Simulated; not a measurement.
# Rh: what the settings do to the optical spectrum

How far do the settings move the optical read-outs of Rh? The cell comes from an older database entry, whose edges can differ from later determinations, mostly by under a per cent.

Method: DFT, PBE, plane-wave PAW, default files, scalar-relativistic, independent-particle optical response without local fields.

Report form: the programs' logs are mostly left out.

The database entry behind the starting cell differs from later determinations by our own check (an axis about 0.2 % short against later determinations), so it need not match the best structure at ambient conditions.

## (1) Set-up

It takes space group Fm-3m (No. 225, cubic). Conventional cell: a = 3.796 Å, b = 3.796 Å, c = 3.796 Å, α = 90.00°, β = 90.00°, γ = 90.00°. Nearest to Rh lie 12 Rh at 2.68 Å.

## (2) Spectrum

With the density converged, the vertical transitions are summed over the zone.

Contents of input.yaml:

```yaml
crystal:
  lattice:
    - [0.0, 1.89785, 1.89785]
    - [1.89785, 0.0, 1.89785]
    - [1.89785, 1.89785, 0.0]
  atoms:
    - { symbol: Rh, position: [0.0, 0.0, 0.0] }
kpoints:
  mp_grid: { grid: [13, 13, 13] }
scf:
  occupations: { method: fermi_dirac, width: 0.05 }
hamiltonian:
  xc: pbe
  pseudopotentials: { kind: paw }
output:
  optics:
    e_range: [0, 20]
    de: 0.05
    sigma: 0.1
    drude_damping: 0.05
    nscf_kmesh: { grid: [16, 16, 16] }
    bands: { spectra_wanted_up_to: 20 }
```

Launch:

```
> dft run input.yaml --threads 4 --pin off --max-ram 8192MiB --backend cpu --events-out ev --progress --plain --runs-dir out
```

It took 7.8 s on 4 threads of Arm Neoverse V2, shared host; peak memory 0.92 GiB; 29 s of CPU time.

Read-outs, printed or worked out from the files:

| Property | Result |
| --- | --- |
| centre of weight of the strongest loss peak in the window | 8.741 eV |
| Drude plasma energy, first axis | 10.11 eV |
| bands summed | 20 |
| spectra valid up to | 35.98 eV |
| program's estimate of the k-sum error in Im epsilon | 0.23 % |
| electrons in the f-sum | 11.75 |

Table of Im ε, any direction by photon energy; read off at these points:

| photon energy (eV) | Im ε, any direction |
| --- | --- |
| 0.50 | 128 |
| 1.00 | 66.3 |
| 1.50 | 50.2 |
| 2.00 | 26.4 |
| 2.50 | 18.4 |
| 3.00 | 18.2 |
| 3.50 | 9.70 |
| 4.00 | 4.64 |
| 4.50 | 4.07 |
| 5.00 | 3.67 |
| 5.50 | 3.04 |
| 6.00 | 3.33 |
| 6.50 | 2.35 |
| 7.00 | 1.89 |
| 7.50 | 1.65 |
| 8.00 | 1.45 |
| 8.50 | 1.26 |
| 9.00 | 1.18 |
| 9.50 | 1.38 |
| 10.00 | 1.96 |
| 10.50 | 2.21 |
| 11.00 | 2.57 |
| 11.50 | 2.69 |
| 12.00 | 2.46 |
| 12.50 | 2.28 |
| 13.00 | 2.34 |
| 13.50 | 2.24 |
| 14.00 | 2.27 |
| 14.50 | 2.25 |
| 15.00 | 2.23 |
| 15.50 | 2.19 |
| 16.00 | 2.17 |
| 16.50 | 2.28 |
| 17.00 | 2.31 |
| 17.50 | 2.31 |
| 18.00 | 2.59 |
| 18.50 | 2.89 |
| 18.75 | 5.08 |
| 19.00 | 4.05 |
| 19.50 | 4.10 |
| 20.00 | 4.69 |

The Im ε, any direction has a distinct peak at 18.8 eV. 

## (3) Functional LDA

Another local or semilocal functional on the same cell shows how much of the result is the choice of functional.

This step: DFT, LDA, plane-wave PAW, default files, scalar-relativistic, independent-particle optical response without local fields.

Changes to input.yaml since step 2:

```diff
@@ -12,3 +12,3 @@
 hamiltonian:
-  xc: pbe
+  xc: lda
   pseudopotentials: { kind: paw }
```

Elapsed: 7.9 s, on 4 threads; peak memory 0.91 GiB.

Numbers from this step:

```
centre of weight of the strongest loss peak in the window : 8.697 eV
Drude plasma energy, first axis                           : 10.12 eV
spectra valid up to                                       : 35.91 eV
electrons in the f-sum                                    : 11.78
```

The runs together. The Im ε by photon energy; read off at these points:

| photon energy (eV) | base run | functional LDA |
| --- | --- | --- |
| 0.50 | 128 | 130 |
| 1.00 | 66.3 | 66.8 |
| 1.50 | 50.2 | 50.3 |
| 2.00 | 26.4 | 26.3 |
| 2.50 | 18.4 | 18.3 |
| 3.00 | 18.2 | 17.9 |
| 3.50 | 9.70 | 10.9 |
| 4.00 | 4.64 | 4.74 |
| 4.50 | 4.07 | 4.08 |
| 5.00 | 3.67 | 3.76 |
| 5.50 | 3.04 | 2.97 |
| 6.00 | 3.33 | 3.47 |
| 6.50 | 2.35 | 2.44 |
| 7.00 | 1.89 | 1.95 |
| 7.50 | 1.65 | 1.70 |
| 8.00 | 1.45 | 1.50 |
| 8.50 | 1.26 | 1.30 |
| 9.00 | 1.18 | 1.24 |
| 9.50 | 1.38 | 1.54 |
| 10.00 | 1.96 | 2.14 |
| 10.50 | 2.21 | 2.31 |
| 11.00 | 2.57 | 2.75 |
| 11.50 | 2.69 | 2.71 |
| 12.00 | 2.46 | 2.46 |
| 12.50 | 2.28 | 2.39 |
| 13.00 | 2.34 | 2.36 |
| 13.50 | 2.24 | 2.23 |
| 14.00 | 2.27 | 2.25 |
| 14.50 | 2.25 | 2.25 |
| 15.00 | 2.23 | 2.22 |
| 15.50 | 2.19 | 2.18 |
| 16.00 | 2.17 | 2.17 |
| 16.50 | 2.28 | 2.25 |
| 17.00 | 2.31 | 2.26 |
| 17.50 | 2.31 | 2.26 |
| 18.00 | 2.59 | 2.54 |
| 18.50 | 2.89 | 2.81 |
| 18.75 | 5.08 | 5.00 |
| 18.80 | 5.01 | 5.03 |
| 19.00 | 4.05 | 4.05 |
| 19.50 | 4.10 | 4.07 |
| 20.00 | 4.69 | 4.64 |

The Drude plasma energy along the first axis stays at 10.1 eV and the centre of weight of the strongest loss peak goes from 8.74 to 8.70 eV, at about the same cost.

## (4) Functional r2SCAN

r2SCAN is a meta-GGA; through the kinetic-energy density it tends to open gaps somewhat over a GGA.

This step: DFT, r2SCAN, plane-wave PAW, default files, scalar-relativistic, independent-particle optical response without local fields.

Changes to input.yaml since step 3:

```diff
@@ -12,3 +12,3 @@
 hamiltonian:
-  xc: lda
+  xc: r2scan
   pseudopotentials: { kind: paw }
```

It took 9.5 s on 4 threads; peak memory 0.96 GiB.

Numbers from this step:

* main peak of the optical conductivity above 1 eV, first axis: 19.64 eV
* centre of weight of the strongest loss peak in the window: 9.129 eV
* Drude plasma energy, first axis: 10.35 eV
* spectra valid up to: 37.65 eV
* program's estimate of the k-sum error in Im epsilon: 0.22 %
* electrons in the f-sum: 12.22

The runs together. Table of Im ε by photon energy; read off at these points:

| photon energy (eV) | base run | functional r2SCAN |
| --- | --- | --- |
| 0.50 | 128 | 122 |
| 1.00 | 66.3 | 62.9 |
| 1.50 | 50.2 | 50.0 |
| 2.00 | 26.4 | 30.7 |
| 2.50 | 18.4 | 18.7 |
| 3.00 | 18.2 | 17.4 |
| 3.50 | 9.70 | 12.5 |
| 4.00 | 4.64 | 4.88 |
| 4.50 | 4.07 | 3.85 |
| 5.00 | 3.67 | 4.17 |
| 5.50 | 3.04 | 3.02 |
| 6.00 | 3.33 | 3.41 |
| 6.50 | 2.35 | 2.48 |
| 7.00 | 1.89 | 1.90 |
| 7.50 | 1.65 | 1.63 |
| 8.00 | 1.45 | 1.45 |
| 8.50 | 1.26 | 1.29 |
| 9.00 | 1.18 | 1.12 |
| 9.50 | 1.38 | 1.07 |
| 10.00 | 1.96 | 1.23 |
| 10.50 | 2.21 | 1.73 |
| 11.00 | 2.57 | 2.03 |
| 11.50 | 2.69 | 2.33 |
| 12.00 | 2.46 | 2.55 |
| 12.50 | 2.28 | 2.30 |
| 13.00 | 2.34 | 2.08 |
| 13.50 | 2.24 | 2.18 |
| 14.00 | 2.27 | 2.12 |
| 14.50 | 2.25 | 2.14 |
| 15.00 | 2.23 | 2.15 |
| 15.50 | 2.19 | 2.14 |
| 16.00 | 2.17 | 2.10 |
| 16.50 | 2.28 | 2.07 |
| 17.00 | 2.31 | 2.19 |
| 17.50 | 2.31 | 2.19 |
| 18.00 | 2.59 | 2.21 |
| 18.50 | 2.89 | 2.28 |
| 18.75 | 5.08 | 2.45 |
| 19.00 | 4.05 | 2.49 |
| 19.50 | 4.10 | 3.86 |
| 19.65 | 4.42 | 4.97 |
| 20.00 | 4.69 | 3.89 |

The Drude plasma energy along the first axis goes from 10.1 to 10.3 eV and the centre of weight of the strongest loss peak goes from 8.74 to 9.13 eV, at about the same cost.

## (5) Spin-orbit coupling

Spin-orbit coupling splits p, d and f bands, most on heavy atoms, and doubles the states to solve for.

This step: DFT, PBE, plane-wave PAW, default files, with spin-orbit coupling, independent-particle optical response without local fields.

Changes to input.yaml since step 4:

```diff
@@ -12,4 +12,7 @@
 hamiltonian:
-  xc: r2scan
-  pseudopotentials: { kind: paw }
+  xc: pbe
+  pseudopotentials: { kind: paw_fr }
+magnetization:
+  noncollinear: true
+  spin_orbit: true
 output:
```

It took 23 s on 4 threads; peak memory 1.6 GiB; 89 s of CPU time.

This step gave:

* centre of weight of the strongest loss peak in the window: 8.743 eV
* Drude plasma energy, first axis: 9.820 eV
* bands summed: 39
* spectra valid up to: 36.01 eV
* program's estimate of the k-sum error in Im epsilon: 0.72 %
* electrons in the f-sum: 11.55

The runs together. Im ε against photon energy; read off at these points:

| photon energy (eV) | base run | spin-orbit coupling |
| --- | --- | --- |
| 0.50 | 128 | 150 |
| 1.00 | 66.3 | 67.8 |
| 1.50 | 50.2 | 51.0 |
| 2.00 | 26.4 | 26.7 |
| 2.50 | 18.4 | 18.5 |
| 3.00 | 18.2 | 18.0 |
| 3.50 | 9.70 | 10.5 |
| 4.00 | 4.64 | 4.75 |
| 4.50 | 4.07 | 4.12 |
| 5.00 | 3.67 | 3.74 |
| 5.50 | 3.04 | 3.04 |
| 6.00 | 3.33 | 3.39 |
| 6.50 | 2.35 | 2.38 |
| 7.00 | 1.89 | 1.90 |
| 7.50 | 1.65 | 1.66 |
| 8.00 | 1.45 | 1.46 |
| 8.50 | 1.26 | 1.27 |
| 9.00 | 1.18 | 1.18 |
| 9.50 | 1.38 | 1.38 |
| 10.00 | 1.96 | 1.98 |
| 10.50 | 2.21 | 2.25 |
| 11.00 | 2.57 | 2.51 |
| 11.50 | 2.69 | 2.71 |
| 12.00 | 2.46 | 2.48 |
| 12.50 | 2.28 | 2.31 |
| 13.00 | 2.34 | 2.34 |
| 13.50 | 2.24 | 2.25 |
| 14.00 | 2.27 | 2.28 |
| 14.50 | 2.25 | 2.26 |
| 15.00 | 2.23 | 2.24 |
| 15.50 | 2.19 | 2.20 |
| 16.00 | 2.17 | 2.18 |
| 16.50 | 2.28 | 2.29 |
| 17.00 | 2.31 | 2.32 |
| 17.50 | 2.31 | 2.33 |
| 18.00 | 2.59 | 2.63 |
| 18.50 | 2.89 | 3.10 |
| 18.75 | 5.08 | 4.93 |
| 19.00 | 4.05 | 3.94 |
| 19.50 | 4.10 | 4.08 |
| 20.00 | 4.69 | 5.24 |

The Drude plasma energy along the first axis goes from 10.1 to 9.82 eV and the centre of weight of the strongest loss peak stays at 8.74 eV, at 3.0 times the base run's time.

## (6) Runs side by side

Times are for 4 threads of Arm Neoverse V2, shared host. Results by setting:

| no. | run | Drude plasma energy, first axis (eV) | centre of weight of the strongest loss peak in the window (eV) | time | memory (GiB) |
| --- | --- | --- | --- | --- | --- |
| 1 | spectrum | 10.11 | 8.741 | 7.8 s | 0.92 |
| 2 | functional LDA | 10.12 | 8.697 | 7.9 s | 0.91 |
| 3 | functional r2SCAN | 10.35 | 9.129 | 9.5 s | 0.96 |
| 4 | spin-orbit coupling | 9.820 | 8.743 | 23 s | 1.6 |

## (7) Outcome

```yaml
drude_plasma_energy_first_axis: 10.1 eV
centre_of_weight_of_the_strongest_loss_peak_in_the_window_first_axis: 8.74 eV
```

**Reading.** The Drude plasma energy along the first axis moves most in “spin-orbit coupling” (-3 %) and “functional r2SCAN” (+2 %). It changes by under 1 % in “functional LDA”. Along x the bare Drude plasma energy is 10.1 eV; Re ε first rises through zero at 8.74 eV. Across the runs of step 6 the Drude plasma energy, first axis runs from 9.82 eV (spin-orbit coupling) to 10.3 eV (functional r2SCAN), while the wall time spans a factor of 3.0. In the base run ε includes the program's bounded estimate of what the bands above those summed add. The carriers' damping of 0.05 eV is typed, not computed; at 0.8 eV the carriers give 14 % of Im ε along the first axis; the rest comes from the sum over bands, which at low energy also holds close bands and the noise of the mesh. The Fermi-Dirac width of 0.05 eV acts as an electron temperature of 580 K in the carriers' term.

[Logs are printed without paths, hosts, clocks, repeated set-up lines and the standing remarks that a program may print on its own settings, such as how far it seeks lower states.]

[Hosts, paths, dates, database ids (printed as entryN), source tags and the programs' standing remarks are cut or masked in the printed files.]
